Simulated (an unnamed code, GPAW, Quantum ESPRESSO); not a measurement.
# Angle-resolved view of monolayer VO2F, part 10 of 10

Aim: the bands that angle-resolved photoemission would see on monolayer VO2F, and the vacuum level.

unnamed code, Quantum ESPRESSO 7.5 and GPAW 26.7.0; DFT, PBEsol+U, plane-wave PAW, default files, scalar-relativistic (the session's first sound run).

So far, gap on the k-mesh (eV): step 3 (relaxation, PBEsol+U) 2.64; step 4 (bands by layer, PBEsol+U) 2.64; step 5 (with LDA, LDA+U) 2.58; step 6 (Quantum ESPRESSO: self-consistent run) 2.63; step 10 (the same cell in GPAW, PBEsol+U, GPAW) 2.67.

### 11. GPAW with atomic orbitals (continued)

Level of this step: DFT, PBEsol+U, PAW datasets of GPAW, numerical atomic orbitals (LCAO), scalar-relativistic (GPAW).

Peaks of A(k,E) at the labelled points: for each region the eleven nearest the zero at most, each over 6 % of that point's highest, and the highest may be left out; weight and spread sum the levels within three half widths or 0.3 eV, so near peaks share levels. Peaks of the spectral function, the first 40 of 98 rows:

```csv
point,weight on,E (eV),A (1/eV),weight near the peak,rms spread of levels (eV)
X,total,-3.7,7.904,6,0.142
X,total,-2.96,6.867,4,0.042
X,total,-1.42,8.822,8,0.218
X,total,2.64,4.584,4,0.137
X,total,2.82,4.612,4,0.137
X,total,4.38,5.373,6,0.235
X,top,-3.72,0.528,0.467,0.15
X,top,-2.92,0.172,0.084,0.018
X,top,-1.4,0.12,0.072,0.049
X,top,2.84,0.07,0.054,0.134
X,top,4.08,0.124,0.116,0.271
X,middle,-3.7,1.597,1.137,0.142
X,middle,-2.98,2.403,1.438,0.038
X,middle,-1.46,3.341,2.865,0.188
X,middle,2.84,2.114,1.747,0.136
X,middle,4.4,2.288,2.576,0.235
X,bottom,-3.72,0.228,0.195,0.15
X,bottom,-2.98,0.124,0.058,0.032
X,bottom,-1.4,0.679,0.683,0.218
X,bottom,-1.02,0.588,0.683,0.218
X,bottom,2.6,0.381,0.261,0.103
X,bottom,4.12,0.311,0.336,0.217
X,bottom,4.36,0.325,0.336,0.217
Γ,total,-3.92,6.026,4,0.082
Γ,total,-3.14,5.863,4,0.108
Γ,total,-2.38,7.244,4,0.023
Γ,total,-1.72,4.571,4,0.25
Γ,total,-1.18,5.312,6,0.309
Γ,total,3.08,3.765,4,0.242
Γ,total,3.54,3.798,4,0.242
Γ,top,-4.02,0.569,0.353,0.024
Γ,top,-3.14,0.194,0.125,0.107
Γ,top,-2.36,0.174,0.091,0.007
Γ,top,-1.72,0.105,0.054,0.101
Γ,top,-1,0.036,0.015,0.086
Γ,top,3.1,0.04,0.057,0.223
Γ,top,3.56,0.071,0.057,0.223
Γ,middle,-3.98,1.075,0.669,0.079
Γ,middle,-3.2,1.42,0.96,0.107
Γ,middle,-2.38,1.902,1.006,0.018
```

From the valence-band maximum. Planar mean, electrostatic potential against z:

z (Å), planar mean, electrostatic potential (eV) and a bar from the least value:
```
        0        8.1 #############################
        1        7.5 ############################
        2        7.5 ############################
        3        7.5 ############################
        4        7.5 ############################
        5        7.5 ############################
        6        7.4 ############################
        7        4.5 #######################
        8      -10.4 
        9        2.1 ####################
       10        0.6 #################
       11        8.5 ##############################
       12        8.6 ##############################
       13        8.6 ##############################
       14        8.6 ##############################
       15        8.6 ##############################
       16        8.6 ##############################
       17        8.6 ##############################
```

The DOS has structure finer than the step of the table below, so its rows give means over 1 eV, whole bins alone (the curve runs from -22.7 to 7.94 eV). Peaks (eV: height): -21.4: 8.09, -15.8: 8.19, -4.0: 11.7, -3.2: 5.78, -1.3: 6.15, 3.4: 5.44, 4.5: 4.84.

DOS against E, zero at the valence-band maximum; means over each step:

```csv
E (eV),DOS (states/eV/cell)
-22,0.101
-21,1.90
-20,0
-19,0
-18,0
-17,0.970
-16,2.99
-15,0.0379
-14,0
-13,0
-12,0
-11,0
-10,0
-9,0
-8,0
-7,0
-6,0
-5,0.0213
-4,5.80
-3,4.60
-2,3.15
-1,3.44
0,0.988
1,0
2,0.0123
3,2.70
4,2.59
5,3.12
6,1.39
7,0.230
```

Levels are drawn here with a half width of 0.2 eV, so heights of A(k,E) don't compare between steps with other widths.

### 12. Cross-check between programs

Each program ran the same cell and functional with its own potentials and basis. Levels are from each run's zero of energy. The LCAO run uses a double-zeta polarised basis, which isn't converged: its levels can miss those of plane waves by tenths of an eV or more, filled ones included.

```csv
quantity,unnamed code,QE,GPAW,GPAW LCAO
"ionisation potential, upper face (eV)",8.85,8.89,8.85,8.65
level at X (eV),-1.35,-1.35,-1.36,-1.39
level at X (eV),-1.35,-1.35,-1.36,-1.39
level at X (eV),-1.01,-1.02,-1.01,-1.00
level at X (eV),-1.01,-1.02,-1.01,-1.00
level at Γ (eV),-1.20,-1.20,-1.18,-1.22
level at Γ (eV),-1.20,-1.20,-1.18,-1.22
level at Γ (eV),-0.98,-0.98,-0.99,-0.98
level at Γ (eV),-0.98,-0.98,-0.99,-0.98
level at Y (eV),-1.19,-1.19,-1.17,-1.22
level at Y (eV),-1.19,-1.19,-1.17,-1.22
level at Y (eV),-0.36,-0.36,-0.36,-0.35
level at Y (eV),-0.36,-0.36,-0.36,-0.35
```

### 13. What came out

```json
{
  "ionisation potential": "8.85 eV (upper face; lower face 7.55 eV)",
  "electron affinity (Kohn–Sham)": "6.21 eV (slab's lowest empty level against the upper vacuum)"
}
```

The valence top of monolayer VO2F lies 8.85 eV (upper face; lower face 7.55 eV) below the vacuum and the lowest empty level 6.21 eV below the vacuum of the upper face. The gap on the path is indirect, from a point between Y and S to X. The scalar-relativistic gap is 0.14 eV wider than in the crystal as given, the usual direction, since the bands that disperse along the stacking narrow in few sheets; relaxation of the sheet may add to it. At 21.2 eV the valence spectrum has its highest listed peaks within 10.8 eV at 0.2 eV (O 2p), 1.3 eV (O 2p), 2.7 eV (O 2p), 3.1 eV (mixed, F 2p leading) and 4.0 eV (mixed, F 2p leading). At 1486.7 eV the valence spectrum has its highest listed peaks within 13 eV at 1.3 eV (mixed, O 2p leading), 2.7 eV (mixed, F 2p leading), 3.1 eV (F 2p) and 3.9 eV (mixed, F 2p leading), and the deeper F 2s line at 21.3 eV is higher still. The shell named is the one with most of the intensity, cross sections included, not always the one with most states there. In the main run, from 1486.7 eV towards hard X-rays the F 2s share grows by 9 points, as its cross section falls more slowly with photon energy than those of the shells it gains on. With LDA, the ionisation potential moves from 8.85 to 9.14 eV. The plane-wave programs agree on the ionisation potential, upper face to 0.04 eV. Over the 12 levels in this table, those of QE differ from the unnamed code's by 0.003 eV on average and 0.005 eV at most, matching each to the nearest level within 0.3 eV. Over the 12 levels in this table, those of GPAW differ from the unnamed code's by 0.012 eV on average and 0.019 eV at most, matching each to the nearest level within 0.3 eV. Over the 12 levels in this table, those of GPAW LCAO differ from the unnamed code's by 0.020 eV on average and 0.043 eV at most, matching each to the nearest level within 0.3 eV. The structure comes from a computed Materials Project entry, not from a measurement. The affinity uses the Kohn–Sham gap, which is too small, so the true affinity is lower and the true ionisation potential usually higher.

Measured cost of this study's runs, whether or not they are used above (VO2F, 4 atoms), on shared hosts:

| program | run | level | k-mesh | cutoff | hardware | wall time |
| --- | --- | --- | --- | --- | --- | --- |
| unnamed code | SCF, states at listed k-points, fields at the nuclei and DOS | PBEsol+U, spin-polarised | 8×6×1 | 420 eV | 4 threads of Arm Neoverse V1 | 26 s |

Each time is that of one step. Some steps read the files of earlier runs, which need not all be listed here.

[Logs are printed without paths, hosts, clocks, repeated set-up lines and the standing remarks that a program may print on its own settings, such as how far it seeks lower states.]

[Hosts, paths, dates, database ids (printed as entryN), source tags and the programs' standing remarks are cut or masked in the printed files.]

[Maps of the electrostatic potential energy from the unnamed code leave out the sawtooth potential of an applied field or a dipole correction, so their vacuum need not be flat; work functions include it.]
